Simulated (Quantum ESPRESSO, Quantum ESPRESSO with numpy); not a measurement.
## Na2S: electron mobility, acoustic against temperature, fitted and tested on a withheld row

The database entry behind the starting cell differs from later determinations by our own check (about 0.15 % long), so it need not match the best structure at ambient conditions.

System: Na2S, 2 Na and 1 S in the cell, space group Fm-3m. Cell as run: a = 4.629, b = 4.629, c = 4.629 Å, angles 60.0, 60.0, 60.0°, 3 atoms. From the study “What limits the mobility in Na2S”.

Method: DFT PBEsol, scalar-relativistic, plane waves, PseudoDojo norm-conserving pseudopotentials (Quantum ESPRESSO 7.5). Settings shared by all rows: cutoff 88 Ry, fixed occupations. The continuum model cannot tell whether a carrier traps itself on a few atoms, as holes do in many halides and oxides. Two models stand side by side: the polaron model dresses the carrier and counts polar modes alone, while the relaxation-time model keeps the bare mass and adds acoustic and impurity scattering, so their mobilities need not agree. Hellwarth's formula also reads low where kT is well under the phonon energy, by about 3kT/2ħω. These are closed-form models on parabolic, isotropic bands, good for trends.

Models at n = N_ionised = 1e16 cm^-3; no intervalley or optical deformation scattering.

Computed values, one withheld:

| temperature (K) | electron mobility, acoustic (cm²/Vs) |
| --- | --- |
| 100 | 461000 |
| 150 | 251000 |
| 200 | 163000 |
| 300 | 88800 |
| 400 | 57700 |
| 500 | ? |
| 700 | 24900 |

Q: Fit the rows given and predict the electron mobility, acoustic at temperature = 500 K.

**Law.** Phonon-limited mobilities often follow a power of the temperature over a limited range, a straight line of ln μ against ln T. Only rows from 200 K up are used. In symbols, ln μ = c0 + c1 ln T, with electron mobility, acoustic in cm²/Vs.

**Fit.** Least squares on 4 rows: the means are 5.88617 for ln T and 11.1203 for ln μ; the sums about the means are Sxx = 0.832076 and Sxy = -1.24793. So c1 = Sxy/Sxx = -1.4998 and c0 = 11.1203 − c1 × 5.88617 = 19.948.

| temperature (K) | ln T | ln μ | computed | fit | computed − fit |
| --- | --- | --- | --- | --- | --- |
| 200 | 5.2983 | 12.0015 | 163000 | 163017.0 | -17.0 |
| 300 | 5.7038 | 11.3941 | 88800 | 88737.8 | 62.2 |
| 400 | 5.9915 | 10.9630 | 57700 | 57638.6 | 61.4 |
| 700 | 6.5511 | 10.1226 | 24900 | 24900.9 | -0.9 |

The exponent is c1 = -1.5, so μ goes as T^-1.5 over this range. This recovers the T^(−3/2) law that the deformation-potential formula has built in.

**Prediction.** At temperature = 500 K, ln T = 6.2146, the fit gives ln μ = 10.6273, so the law predicts 41247.4 cm²/Vs. The computed value is 41300 cm²/Vs, 52.6 above the prediction (0.1 % of it). The row lies between fitted rows, so this is an interpolation.

Wall times in the study that this comes from, which may hold more runs than are used here (PBEsol, Na2S, 3 atoms, cutoff 88 Ry), on shared hosts:

| program | run | k-mesh | dense mesh | hardware | runs | wall time |
| --- | --- | --- | --- | --- | --- | --- |
| Quantum ESPRESSO's pw.x | SCF | 6×6×6 | – | 4 MPI ranks of Intel Xeon Platinum 8559C (Emerald Rapids) | 5 | 6.6 to 16 s each |
| Quantum ESPRESSO's pw.x | SCF | 8×8×8 | – | 4 MPI ranks of Intel Xeon Platinum 8559C (Emerald Rapids) | 1 | 20 s |
| Quantum ESPRESSO's pw.x | states at fixed density | 16×16×16 | 16×16×16 | 4 MPI ranks of Intel Xeon Platinum 8559C (Emerald Rapids) | 1 | 45 s |
| Quantum ESPRESSO's pw.x | bands at fixed density | – | – | 4 MPI ranks of Intel Xeon Platinum 8559C (Emerald Rapids) | 7 | 1.9 to 23 s each |
| Quantum ESPRESSO's pw.x | relaxation of atoms | 6×6×6 | – | 4 MPI ranks of Intel Xeon Platinum 8559C (Emerald Rapids) | 2 | 69 to 86 s each |
| Quantum ESPRESSO's ph.x | phonons by linear response | 8×8×8 | – | 4 MPI ranks of Intel Xeon Platinum 8559C (Emerald Rapids) | 1 | 6 min |
| Quantum ESPRESSO's dynmat.x | zone-centre modes, IR and Raman | 8×8×8 | – | 1 thread of Intel Xeon Platinum 8559C (Emerald Rapids) | 2 | 0.57 to 0.58 s each |

Each time is that of one step. Some steps read the files of earlier runs, which need not all be listed here.

[Hosts, paths, dates, database ids (printed as entryN), source tags and the programs' standing remarks are cut or masked in the printed files.]
